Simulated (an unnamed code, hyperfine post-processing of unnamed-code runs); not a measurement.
# LiMnPO4: isotropic lines and sites in a paramagnetic 7Li spectrum

Calculated values: DFT, PBEsol+U, plane-wave PAW, default files (PAW set soft_2), collinear spin, scalar-relativistic (unnamed code), contact and point-dipole shifts scaled to 298 K with Θ = 0 K (a pure Curie law); spin-only moments, above the ordering temperature.

```cif
data_structure
_symmetry_space_group_name_H-M 'P 1'
_symmetry_Int_Tables_number 1
_cell_length_a 6.4230
_cell_length_b 9.3959
_cell_length_c 5.0695
_cell_angle_alpha 90.000
_cell_angle_beta 90.000
_cell_angle_gamma 90.000
_cell_volume 305.95
loop_
_atom_site_label
_atom_site_type_symbol
_atom_site_fract_x
_atom_site_fract_y
_atom_site_fract_z
_atom_site_occupancy
Mn1 Mn 0.50000 0.39726 0.02898 1
Mn2 Mn 0.00000 0.60274 0.52898 1
Mn3 Mn 0.50000 0.89729 0.47102 1
Mn4 Mn 0.00000 0.10271 0.97102 1
P5 P 0.00000 0.93003 0.45803 1
P6 P 0.50000 0.06997 0.95803 1
P7 P 0.00000 0.43005 0.04198 1
P8 P 0.50000 0.56995 0.54198 1
O9 O 0.80514 0.86042 0.33009 1
O10 O 0.19486 0.86042 0.33009 1
O11 O 0.30514 0.13958 0.83009 1
O12 O 0.69486 0.13958 0.83009 1
O13 O 0.19486 0.36042 0.16990 1
O14 O 0.80514 0.36042 0.16990 1
O15 O 0.30514 0.63958 0.66990 1
O16 O 0.69486 0.63958 0.66990 1
O17 O 0.50000 0.90714 0.89229 1
O18 O 0.00000 0.09286 0.39229 1
O19 O 0.50000 0.40713 0.60772 1
O20 O 0.00000 0.59287 0.10772 1
O21 O 0.00000 0.90331 0.75989 1
O22 O 0.50000 0.09669 0.25989 1
O23 O 0.00000 0.40334 0.74011 1
O24 O 0.50000 0.59666 0.24011 1
Li25 Li 0.24998 0.25001 0.50004 1
Li26 Li 0.75002 0.25001 0.50004 1
Li27 Li 0.25002 0.74999 0.00004 1
Li28 Li 0.74998 0.74999 0.00004 1
```

7Li MAS at 9.4 T (155.6 MHz), 62.5 kHz, 298 K; contact and dipolar shift alone, no orbital or quadrupolar part; lines under 1.5 % of the strongest are left out. NMR lines, with heights relative to the strongest:

| position (ppm) | intensity |
| --- | --- |
| -1617.0 | 2.2 |
| -1215.2 | 12 |
| -813.4 | 37 |
| -411.6 | 91 |
| -9.8 | 100 |
| 392.0 | 96 |
| 793.8 | 36 |
| 1195.6 | 11 |
| 1597.4 | 2.0 |

**Question.** Which lines are isotropic ones rather than spinning sidebands, and which Li atoms give them?

Sidebands are spaced by 402 ppm (the spinning rate over the resonance of 155.6 MHz). An isotropic line need not be the tallest: it is the area-weighted centre of its own family of sidebands, and the one that stays put when the rate is changed. Isotropic shifts: -10 ppm for atom 25 and the 3 atoms equivalent to it (6 Mn through links of 102 to 105° (6)), reduced anisotropy -1111 ppm.

Run time: 35 s on 4 threads of Intel Xeon 6975P-C (Granite Rapids), shared host (unnamed code, SCF and fields at the nuclei, PBEsol+U, spin-polarised, LiMnPO4, 28 atoms, k-mesh 4×3×5, cutoff 420 eV).

[Logs are printed without paths, hosts, clocks, repeated set-up lines and the standing remarks that a program may print on its own settings, such as how far it seeks lower states.]

[Hosts, paths, dates, database ids (printed as entryN), source tags and the programs' standing remarks are cut or masked in the printed files.]
